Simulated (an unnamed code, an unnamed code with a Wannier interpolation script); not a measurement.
Rows from a G0W0 calculation on Sr2H6Ru (Fm-3m) (unnamed code; G0W0 on LDA, plane waves, PAW; 4×4×4 mesh, 457 empty bands, screening to 150 eV), in eV. Spin-orbit coupling is left out.

```tsv
row	k	band	start	Σx	Σc at the solution	Vxc
A	Γ	v4	4.278	-15.263	2.343	-11.800
B	(0.000, -0.500, -0.500)	v3	5.752	-22.082	2.929	-18.696
C	(0.000, -0.500, -0.500)	v1	6.309	-24.930	3.222	-21.320
D	Γ	c1	10.086	-9.986	-4.796	-15.908
E	Γ	v1	6.370	-25.272	3.273	-21.590
F	(0.000, -0.500, -0.500)	c1	8.466	-10.926	-3.879	-15.720
```

**Question.** Give the quasiparticle energies and the shift of each level.

The quasiparticle equation reads E = start + Σx + Σc(E) − Vxc.

```tsv
row	E (eV)	shift (eV)
A	3.158	−1.120
B	5.295	−0.457
C	5.920	−0.389
D	11.212	+1.126
E	5.961	−0.409
F	9.381	+0.915
```

Limits: not at the basis limit; no spin polarisation; d states lean on the start; no spin-orbit coupling.

Cost of the run (unnamed code, G0W0, LDA, Sr2H6Ru, 9 atoms, k-mesh 4×4×4, cutoff 420 eV, 457 empty bands, screening cutoff 150 eV, contour deformation): 7 min of wall time on 16 threads of Arm Neoverse V1, overloaded host.

[Paths, hosts, dates, memory and timing lines, banners, echoed tables and standing remarks are left out of the program output.]

[Logs are printed without paths, hosts, clocks, repeated set-up lines and the standing remarks that a program may print on its own settings, such as how far it seeks lower states.]

[Runs of the session that timed out or met a known fault of the program may be left out.]

[Hosts, paths, dates, database ids (printed as entryN), source tags and the programs' standing remarks are cut or masked in the printed files.]
